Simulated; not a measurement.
## Glassy 58SiO2-11Na2O-13BaO-18CaO (mol %) (102 atoms): where an added charge goes

Aim: add and remove one electron in glassy 58SiO2-11Na2O-13BaO-18CaO (mol %) (102 atoms), with atoms held and relaxed, and read trapping energy and localisation.

Calculated with an electronic-structure code; Kohn-Sham DFT, r2SCAN, PAW (set soft_2), plane waves.

## 1. Set-up

The cell holds 102 atoms: 22 Si, 8 Na, 5 Ba, 7 Ca and 60 O. Its edges and angles: a = 11.396 Å, b = 11.396 Å, c = 11.396 Å, α = 90.0°, β = 90.0°, γ = 90.0°. 102 atoms (22 Si, 8 Na, 5 Ba, 7 Ca, 60 O) placed at random at 3.02 g/cm³, melted at 4000 K for 10 ps at fixed volume with the Morse and Coulomb pair potential with partial charges (Pedone, Malavasi, Menziani, Cormack and Segre, J. Phys. Chem. B 110, 11780 (2006)). Quenched from 4000 K to 300 K at 50 K/ps and fixed volume, held 10 ps at zero pressure.

Limits known from the start: The quench rate of 50 K/ps is many orders above laboratory rates, so the cell is likely richer in defects and strain than a real sample. The network of bonds at the start is that of the classical potential that made the cell, and needn't be the one that DFT or experiment would give. Sampling is at Γ alone, for a cell whose shortest periodic width is 11 Å. Spin–orbit coupling is left out, which matters for the levels of the heavy elements.

## 2. Single point at the start

A single point comes first, to see the forces before anything moves.

input.yaml

```yaml
crystal:
  lattice:
    - [11.39575, 0.0, 0.0]
    - [0.0, 11.39575, 0.0]
    - [0.0, 0.0, 11.39575]
  atoms:
    - { symbol: Si, position: [0.45292, 0.57218, 0.96812] }
    - { symbol: Si, position: [0.64082, 0.91683, 0.33929] }
    - { symbol: Si, position: [0.78261, 0.10787, 0.48856] }
    - { symbol: Si, position: [0.21488, 0.61838, 0.64231] }
    - { symbol: Si, position: [0.79737, 0.04642, 0.8984] }
    - { symbol: Si, position: [0.62128, 0.2247, 0.16479] }
    - { symbol: Si, position: [0.26546, 0.48464, 0.40424] }
    - { symbol: Si, position: [0.92807, 0.83081, 0.78122] }
    - { symbol: Si, position: [0.59131, 0.49054, 0.17878] }
    - { symbol: Si, position: [0.39364, 0.8187, 0.07449] }
    - { symbol: Si, position: [0.87312, 0.73098, 0.01815] }
    - { symbol: Si, position: [0.64562, 0.1926, 0.71695] }
    - { symbol: Si, position: [0.95892, 0.67879, 0.55057] }
    - { symbol: Si, position: [0.65889, 0.89145, 0.07274] }
    - { symbol: Si, position: [0.19792, 0.53595, 0.90879] }
    - { symbol: Si, position: [0.38481, 0.11417, 0.78123] }
    - { symbol: Si, position: [0.36406, 0.71765, 0.33287] }
    - { symbol: Si, position: [0.16818, 0.08264, 0.31831] }
    - { symbol: Si, position: [0.57626, 0.73641, 0.50294] }
    - { symbol: Si, position: [0.85853, 0.48222, 0.13197] }
    - { symbol: Si, position: [0.03567, 0.31529, 0.97961] }
    - { symbol: Si, position: [0.44739, 0.08343, 0.32227] }
    - { symbol: Na, position: [0.02176, 0.90037, 0.44757] }
    - { symbol: Na, position: [0.49594, 0.7838, 0.79697] }
    - { symbol: Na, position: [0.9906, 0.41084, 0.68342] }
    - { symbol: Na, position: [0.24168, 0.32754, 0.75937] }
    - { symbol: Na, position: [0.88076, 0.99823, 0.18024] }
    - { symbol: Na, position: [0.73549, 0.89478, 0.62428] }
    - { symbol: Na, position: [0.45394, 0.08931, 0.00442] }
    - { symbol: Na, position: [0.66307, 0.5525, 0.71329] }
    - { symbol: Ba, position: [0.04666, 0.11592, 0.68727] }
    - { symbol: Ba, position: [0.34284, 0.92198, 0.56562] }
    - { symbol: Ba, position: [0.30462, 0.29109, 0.13159] }
    - { symbol: Ba, position: [0.55283, 0.38866, 0.48617] }
    - { symbol: Ba, position: [0.09769, 0.70732, 0.21329] }
    - { symbol: Ca, position: [0.08359, 0.9958, 0.03247] }
    - { symbol: Ca, position: [0.26752, 0.22502, 0.50377] }
    - { symbol: Ca, position: [0.67061, 0.37647, 0.91205] }
    - { symbol: Ca, position: [0.00364, 0.37294, 0.41804] }
    - { symbol: Ca, position: [0.94329, 0.20878, 0.22003] }
    - { symbol: Ca, position: [0.77436, 0.59717, 0.39823] }
    - { symbol: Ca, position: [0.23984, 0.82522, 0.866] }
    - { symbol: O, position: [0.56143, 0.82288, 0.60945] }
    - { symbol: O, position: [0.87601, 0.47642, 0.26862] }
    - { symbol: O, position: [0.93309, 0.73503, 0.43007] }
    - { symbol: O, position: [0.7206, 0.4767, 0.09472] }
    - { symbol: O, position: [0.87591, 0.01357, 0.54015] }
    - { symbol: O, position: [0.18074, 0.03916, 0.45259] }
    - { symbol: O, position: [0.05148, 0.8913, 0.79002] }
    - { symbol: O, position: [0.25113, 0.78205, 0.36498] }
    - { symbol: O, position: [0.33858, 0.57968, 0.32181] }
    - { symbol: O, position: [0.90625, 0.76364, 0.65521] }
    - { symbol: O, position: [0.64373, 0.33444, 0.71998] }
    - { symbol: O, position: [0.09888, 0.67341, 0.58193] }
    - { symbol: O, position: [0.74607, 0.2, 0.18089] }
    - { symbol: O, position: [0.13981, 0.49408, 0.34539] }
    - { symbol: O, position: [0.12889, 0.42167, 0.96421] }
    - { symbol: O, position: [0.66679, 0.80576, 0.41283] }
    - { symbol: O, position: [0.99631, 0.29498, 0.84971] }
    - { symbol: O, position: [0.621, 0.58454, 0.26637] }
    - { symbol: O, position: [0.40586, 0.7024, 0.98171] }
    - { symbol: O, position: [0.40232, 0.76873, 0.20782] }
    - { symbol: O, position: [0.89534, 0.73788, 0.88119] }
    - { symbol: O, position: [0.34287, 0.19867, 0.88465] }
    - { symbol: O, position: [0.90629, 0.08362, 0.96681] }
    - { symbol: O, position: [0.58632, 0.35787, 0.23432] }
    - { symbol: O, position: [0.45242, 0.73204, 0.43838] }
    - { symbol: O, position: [0.94439, 0.84139, 0.06547] }
    - { symbol: O, position: [0.69934, 0.15, 0.59157] }
    - { symbol: O, position: [0.89669, 0.61362, 0.09622] }
    - { symbol: O, position: [0.70208, 0.99362, 0.99078] }
    - { symbol: O, position: [0.91303, 0.54674, 0.54025] }
    - { symbol: O, position: [0.07383, 0.00834, 0.24626] }
    - { symbol: O, position: [0.48722, 0.51577, 0.09221] }
    - { symbol: O, position: [0.83024, 0.93458, 0.81011] }
    - { symbol: O, position: [0.51844, 0.8794, 0.05538] }
    - { symbol: O, position: [0.33725, 0.50237, 0.91082] }
    - { symbol: O, position: [0.62273, 0.61594, 0.53299] }
    [... 18 atom lines left out ...]
    - { symbol: O, position: [0.08921, 0.21491, 0.05117] }
    - { symbol: O, position: [0.17099, 0.64394, 0.98233] }
    - { symbol: O, position: [0.11337, 0.32821, 0.57526] }
    - { symbol: O, position: [0.28055, 0.89034, 0.04751] }
    - { symbol: O, position: [0.68012, 0.90767, 0.20549] }
    - { symbol: O, position: [0.72876, 0.77393, 0.03619] }
kpoints:
  mp_grid: { grid: [1, 1, 1] }
hamiltonian:
  xc: r2scan
scf:
  occupations: { method: fixed }
output:
  forces: true
```

On the command line:

```console
> dft run input.yaml --threads 4 --pin off --max-ram 8192MiB --backend cpu --events-out ev --progress --plain --runs-dir out
```

Numbers of over 12 decimals in the logs are rounded to 6 here.

Log:

```text
Engine: dft, aarch64-unknown-linux-gnu
Pseudopotentials: kind: paw
Pseudopotential: Si, paw, valence charge 4, recommended cutoff 500 eV (meta_gga), Si.paw
Pseudopotential: Na, paw, valence charge 9, recommended cutoff 500 eV (meta_gga), Na.paw
Pseudopotential: Ba, paw, valence charge 10, recommended cutoff 500 eV (meta_gga), Ba.paw
Pseudopotential: Ca, paw, valence charge 10, recommended cutoff 500 eV (meta_gga), Ca.paw
Pseudopotential: O, paw, valence charge 6, recommended cutoff 500 eV (meta_gga), O.paw
[... 6 lines on functional and potentials left out ...]
Crystal: 102 atoms, lattice volume = 1479.888 Å³
Basis set: ecut = 500 eV, 37529 PW (Γ), exchange–correlation on 360×360×360 points (64 copies of the dense FFT grid, shifted against one another)
Bands: 422, of which v1, the nominal top of the filled ones, is band 320 counted from 1 (319 counted from 0)
Symmetry: 1 space group operations
Space group: P1 (ITA 1), of the structure as read, at distance tolerance 1.1e-4 Å
k-points: 1
[... 16 lines on functional and potentials left out ...]
Initial density: superposition of atomic densities (neutral atoms: chi_scale 0, normalization atom), corrected by the library's trained network
Initial wavefunctions: pseudopotential atomic-orbital guess
Functional: x = r2scan, c = r2scan; τ floored in thin density (d = 2e-4 eV/Å³)
SCF iter   1: F=—  HF=-102788.493845 eV  |F-HF|=—  |Δ(HF+E_count)|=         —  Δρ=8.32e-3  dr2=1.11e0  dr2_τ=7.27e0  ethr=1.77e-3  ⟨swp⟩=6.0  Hψ=1434  notcnv=0  defer=99
preconditioner: auto → Resta (q_TF=auto, 2.373 Å⁻¹)  ε∞=2.7  [insulator: Δε(μ)=3.561 eV  Ē_g=17.934 eV  n_scr=340 (ndim 8)  ℏωp=23.6 eV  f_vac=0.120  ε∞_Penn≈2.7]
SCF iter   2: F=—  HF=-102791.322323 eV  |F-HF|=—  |Δ(HF+E_count)|=    2.83e0  Δρ=4.75e-3  dr2=2.08e-1  dr2_τ=3.00e-2  ethr=1.73e-4  ⟨swp⟩=3.0  Hψ=737  notcnv=0  defer=100
SCF iter   3: F=—  HF=-102791.297799 eV  |F-HF|=—  |Δ(HF+E_count)|=   2.45e-2  Δρ=1.79e-3  dr2=4.14e-2  dr2_τ=5.51e-3  ethr=3.25e-5  ⟨swp⟩=3.0  Hψ=525  notcnv=0  defer=97
automatic band count: iteration 3 solves 419 bands in place of 422: the levels show a gap, and the empty bands left out lie too high to hold charge; the band table lists the bands solved (type scf.n_extra_bands for more)
SCF iter   4: F=—  HF=-102791.293341 eV  |F-HF|=—  |Δ(HF+E_count)|=   4.46e-3  Δρ=8.17e-4  dr2=8.33e-3  dr2_τ=1.51e-3  ethr=6.46e-6  ⟨swp⟩=3.0  Hψ=529  notcnv=0  defer=97
SCF iter   5: F=—  HF=-102791.292275 eV  |F-HF|=—  |Δ(HF+E_count)|=   1.07e-3  Δρ=1.95e-4  dr2=4.64e-4  dr2_τ=6.63e-5  ethr=1.30e-6  ⟨swp⟩=3.0  Hψ=628  notcnv=0  defer=97
SCF iter   6: F=—  HF=-102791.292446 eV  |F-HF|=—  |Δ(HF+E_count)|=   1.71e-4  Δρ=8.08e-5  dr2=1.02e-4  dr2_τ=1.24e-5  ethr=7.25e-8  ⟨swp⟩=2.0  Hψ=549  notcnv=0  defer=97
SCF iter   7: F=—  HF=-102791.292469 eV  |F-HF|=—  |Δ(HF+E_count)|=   2.34e-5  Δρ=2.22e-5  dr2=8.71e-6  dr2_τ=7.96e-7  ethr=1.59e-8  ⟨swp⟩=2.0  Hψ=546  notcnv=0  defer=97
SCF iter   8: F=—  HF=-102791.296284 eV  |F-HF|=—  |Δ(HF+E_count)|=   3.81e-3  Δρ=1.29e-5  dr2=2.41e-6  dr2_τ=2.61e-7  ethr=1.36e-9  ⟨swp⟩=2.0  Hψ=623  notcnv=0  defer=96
SCF iter   9: F=—  HF=-102791.296284 eV  |F-HF|=—  |Δ(HF+E_count)|=   6.12e-7  Δρ=3.82e-6  dr2=2.21e-7  dr2_τ=2.39e-8  ethr=3.76e-10  ⟨swp⟩=2.0  Hψ=623  notcnv=0  defer=96
SCF iter  10: F=-102791.296284 eV  HF=-102791.296284 eV  |F-HF|=2.19e-8  |Δ(HF+E_count)|=   1.65e-7  Δρ=2.69e-6  dr2=9.34e-8  dr2_τ=1.26e-8  ethr=1.56e-11  ⟨swp⟩=4.0  Hψ=1266  notcnv=0
SCF 1 converged in 10 iterations: F = -102791.296284 eV  dr2 = 9.34e-8
  greatest PAW one-centre occupation: 1.000 electrons in one spin orbital (limit 2), on the Na atom at site 24 (counted from 0), in its partial waves of l = 0
SCF converged after 10 iterations
Free energy (F): -102791.296284 eV
Harris-Foulkes:  -102791.296284 eV  (|F-HF|=2.19e-8)
Internal energy: -102791.296284 eV  (E = F + TS)
E sigma→0 (E₀):  -102791.296284 eV
Fermi energy:    4.991191 eV
--- Per-component energies (eV) ---
  E_band       = -4681.933712
  E_kinetic    = 15548.604753
  E_local      = -46693.031100  (includes V_loc(G=0)·N_el)
  E_nonlocal   = 5019.004548
  E_hartree    = 17145.960774
  E_xc         = -7659.555760
  E_vxc        = -10125.196729  (∫ρ·V_xc dr)
  E_paw        = -55524.542469  (= ΣΔE_a)
  E_vpaw       = -3363.828390  (= ΣTr[D̂ρ^β])
  E_aug_tail   = 0.063024  (compensation charges beyond the density's cutoff)
  E_vtau       = 640.558986  (kinetic-family band-sum trace: ∫τ·v_τ [+ j·A + Jᵃ·Aᵃ] dr)
  E_ewald      = -30622.799358
  E_core_change = -5.000696  (= ΣΔE_core)
  E_smearing   = -0.000000  (= −TS)
  E_closure    = -0.000000  (closes the sum)
  Σ components = -102791.296284   (vs F -102791.296284, Δ=0.00e0)
--- Forces (eV/Å), atoms counted from 1 ---
  atom   1  Si    -0.43178063    -1.71850923    -2.03440542
  atom   2  Si     0.01841331     3.59222761     0.18296774
  atom   3  Si     3.67749236    -0.84679404    -1.47714635
  atom   4  Si    -0.88862148     0.49298285     1.14711737
  atom   5  Si    -1.15204530    -0.84585393    -1.25319876
  atom   6  Si    -3.88225235     3.46674316     1.07060746
  atom   7  Si    -0.71947753     2.53969661    -0.28739297
  atom   8  Si    -0.46263212     0.37523581    -0.06438635
  atom   9  Si     3.45577217    -2.44990184    -0.86756247
  atom  10  Si     1.13145100    -2.84032947     2.10722962
  atom  11  Si    -2.43158061     2.61028942     1.29277448
  atom  12  Si     1.69718167     1.35056564    -1.22802846
  atom  13  Si     1.98156335    -1.47713426     1.06476735
  atom  14  Si    -0.46470111    -2.65435524    -2.34586799
[...]
atom 101  O      1.49301672     0.67929484     2.09036287
  atom 102  O      1.05451728    -1.34645421    -0.46922747
  max |Σ_I F_I| component: 1.51e-4 eV/Å
```

It took 46 s on 4 threads of Arm Neoverse V2, shared host; peak memory 4.3 GiB.

The r.m.s. force at the start is 1.4 eV/Å.

## 3. Relaxation

The atoms are relaxed in the fixed cell, aiming at the force tolerance of the input.

input.yaml

```yaml
crystal:
  lattice:
    - [11.39575, 0.0, 0.0]
    - [0.0, 11.39575, 0.0]
    - [0.0, 0.0, 11.39575]
  atoms:
    [... the 102 atom lines of step 2 ...]
kpoints:
  mp_grid: { grid: [1, 1, 1] }
hamiltonian:
  xc: r2scan
scf:
  occupations: { method: fixed }
output:
  forces: true
relax:
  f_tol: 0.05
  max_steps: 120
```

Log:

```text
[...]
Crystal: 102 atoms, lattice volume = 1479.888 Å³
Basis set: ecut = 500 eV, 37529 PW (Γ), exchange–correlation on 360×360×360 points (64 copies of the dense FFT grid, shifted against one another)
Bands: 422, of which v1, the nominal top of the filled ones, is band 320 counted from 1 (319 counted from 0)
Symmetry: 1 space group operations
[...]
k-points: 1
[...]
SCF iter   1: F=—  HF=-102788.493845 eV  |F-HF|=—  |Δ(HF+E_count)|=         —  Δρ=8.32e-3  dr2=1.11e0  dr2_τ=7.27e0  ethr=1.77e-3  ⟨swp⟩=6.0  Hψ=1434  notcnv=0  defer=99
[...]
SCF iter   7: F=-102791.296282 eV  HF=-102791.296276 eV  |F-HF|=5.96e-6  |Δ(HF+E_count)|=   4.48e-5  Δρ=2.24e-5  dr2=8.80e-6  dr2_τ=8.06e-7  ethr=9.77e-9  ⟨swp⟩=2.0  Hψ=1279  notcnv=0
SCF 1 converged in 7 iterations: F = -102791.296282 eV  dr2 = 8.80e-6
[...]
relax step   1: F+E_penalty+E_count = -102791.29628215 eV  Δ(F+E_penalty+E_count) = +0.000e0 eV  max|allowed force component| = 6.805e0 eV/Å  Δτ_max = 0.0000 Å  (7 SCF iters, dr2 threshold 6.25e-5 eV, accepted)
[... from here on, the SCF cycles and remarks between the steps are left out ...]
relax step   2: F+E_penalty+E_count = -102796.61828194 eV  Δ(F+E_penalty+E_count) = -5.322e0 eV  max|allowed force component| = 3.017e0 eV/Å  Δτ_max = 0.1949 Å  (7 SCF iters, dr2 threshold 1.00e-4 eV, accepted)
relax step   3: F+E_penalty+E_count = -102799.40068513 eV  Δ(F+E_penalty+E_count) = -2.782e0 eV  max|allowed force component| = 1.390e0 eV/Å  Δτ_max = 0.1961 Å  (7 SCF iters, dr2 threshold 1.00e-4 eV, accepted)
relax step   4: F+E_penalty+E_count = -102800.14993235 eV  Δ(F+E_penalty+E_count) = -7.492e-1 eV  max|allowed force component| = 4.663e-1 eV/Å  Δτ_max = 0.2000 Å  (7 SCF iters, dr2 threshold 1.00e-4 eV, accepted)
relax step   5: F+E_penalty+E_count = -102800.40017228 eV  Δ(F+E_penalty+E_count) = -2.502e-1 eV  max|allowed force component| = 4.161e-1 eV/Å  Δτ_max = 0.1677 Å  (7 SCF iters, dr2 threshold 2.45e-5 eV, accepted)
relax step   6: F+E_penalty+E_count = -102800.54663485 eV  Δ(F+E_penalty+E_count) = -1.465e-1 eV  max|allowed force component| = 3.689e-1 eV/Å  Δτ_max = 0.2000 Å  (7 SCF iters, dr2 threshold 1.95e-5 eV, accepted)
relax step   7: F+E_penalty+E_count = -102800.61697553 eV  Δ(F+E_penalty+E_count) = -7.034e-2 eV  max|allowed force component| = 2.317e-1 eV/Å  Δτ_max = 0.0770 Å  (6 SCF iters, dr2 threshold 1.00e-4 eV, accepted)
relax step   8: F+E_penalty+E_count = -102800.65422560 eV  Δ(F+E_penalty+E_count) = -3.725e-2 eV  max|allowed force component| = 1.993e-1 eV/Å  Δτ_max = 0.0669 Å  (7 SCF iters, dr2 threshold 2.12e-5 eV, accepted)
relax step   9: F+E_penalty+E_count = -102800.64940397 eV  Δ(F+E_penalty+E_count) = +4.822e-3 eV  max|allowed force component| = 1.989e-1 eV/Å  Δτ_max = 0.1765 Å  (7 SCF iters, dr2 threshold 1.57e-5 eV, rejected (line search))
relax step  10: F+E_penalty+E_count = -102800.70540547 eV  Δ(F+E_penalty+E_count) = -5.118e-2 eV  max|allowed force component| = 9.613e-2 eV/Å  Δτ_max = 0.0852 Å  (9 SCF iters, accepted)
relax step  11: F+E_penalty+E_count = -102800.68777284 eV  Δ(F+E_penalty+E_count) = +1.763e-2 eV  max|allowed force component| = 2.159e-1 eV/Å  Δτ_max = 0.1000 Å  (9 SCF iters, rejected (line search))
relax step  12: F+E_penalty+E_count = -102800.71511766 eV  Δ(F+E_penalty+E_count) = -9.712e-3 eV  max|allowed force component| = 5.655e-2 eV/Å  Δτ_max = 0.0483 Å  (9 SCF iters, accepted)
relax step  13: F+E_penalty+E_count = -102800.71266387 eV  Δ(F+E_penalty+E_count) = +2.454e-3 eV  max|allowed force component| = 9.889e-2 eV/Å  Δτ_max = 0.0312 Å  (8 SCF iters, rejected (line search))
relax step  14: F+E_penalty+E_count = -102800.71865363 eV  Δ(F+E_penalty+E_count) = -3.536e-3 eV  max|allowed force component| = 3.200e-2 eV/Å  Δτ_max = 0.0156 Å  (9 SCF iters, accepted)
[...]
SCF iter   2: F=-102800.718654 eV  HF=-102800.718654 eV  |F-HF|=2.82e-9  |Δ(HF+E_count)|=   4.25e-9  Δρ=4.00e-7  dr2=2.68e-9  dr2_τ=2.28e-10  ethr=1.08e-12  ⟨swp⟩=3.0  Hψ=751  notcnv=0
SCF 15 converged in 2 iterations: F = -102800.718654 eV  dr2 = 2.68e-9
SCF converged after 2 iterations
Free energy (F): -102800.718654 eV
[...]
Internal energy: -102800.718654 eV  (E = F + TS)
E sigma→0 (E₀):  -102800.718654 eV
Fermi energy:    4.716830 eV
[...]
--- Forces (eV/Å), atoms counted from 1 ---
  atom   1  Si     0.01081550    -0.00287044    -0.00254179
  atom   2  Si     0.00537243    -0.00641381    -0.00782123
  atom   3  Si    -0.03116986     0.01205823    -0.00585398
  atom   4  Si     0.00738953     0.01919474    -0.00715364
  atom   5  Si     0.02106535     0.00330126    -0.00006588
  atom   6  Si     0.03200103     0.01388355     0.01395429
  atom   7  Si     0.00619353    -0.00137577    -0.00400408
  atom   8  Si     0.00609618     0.00199051     0.00799959
  atom   9  Si     0.00821867    -0.00648131    -0.03043600
  atom  10  Si     0.00963096    -0.02001008    -0.01185875
  atom  11  Si     0.01350100    -0.00169034     0.00063408
  atom  12  Si     0.00391787    -0.00768367    -0.00219440
  atom  13  Si    -0.00250378    -0.00661743     0.00310974
  atom  14  Si     0.01229199     0.00666554    -0.00550465
[...]
atom 101  O     -0.01267928     0.00237034     0.00437916
  atom 102  O     -0.00873888     0.00163688     0.00670584
  max |Σ_I F_I| component: 2.15e-4 eV/Å
--- Relaxed structure (14 steps of the walk, 11 accepted, 0 SCFs on fresh bases) ---
  F+E_penalty+E_count = -102800.71865363 eV   max|allowed force component| = 3.200e-2 eV/Å
  atoms:
    - { symbol: Si, position: [0.467388, 0.565522, 0.964352] }
    - { symbol: Si, position: [0.634614, 0.931094, 0.337775] }
    - { symbol: Si, position: [0.787343, 0.120589, 0.482304] }
    - { symbol: Si, position: [0.226802, 0.616987, 0.658552] }
[...]
- { symbol: O, position: [0.729532, 0.763261, 0.035524] }
```

Run time: 9.3 min. Hardware: 4 threads; peak memory 4.3 GiB.

The relaxation converged after 14 steps, 9.42 eV below its start, with a largest force component of 0.032 eV/Å.

(Continued in part 2 of 4.)

[Logs are printed without paths, hosts, clocks, repeated set-up lines and the standing remarks that a program may print on its own settings, such as how far it seeks lower states.]

[Hosts, paths, dates, database ids (printed as entryN), source tags and the programs' standing remarks are cut or masked in the printed files.]
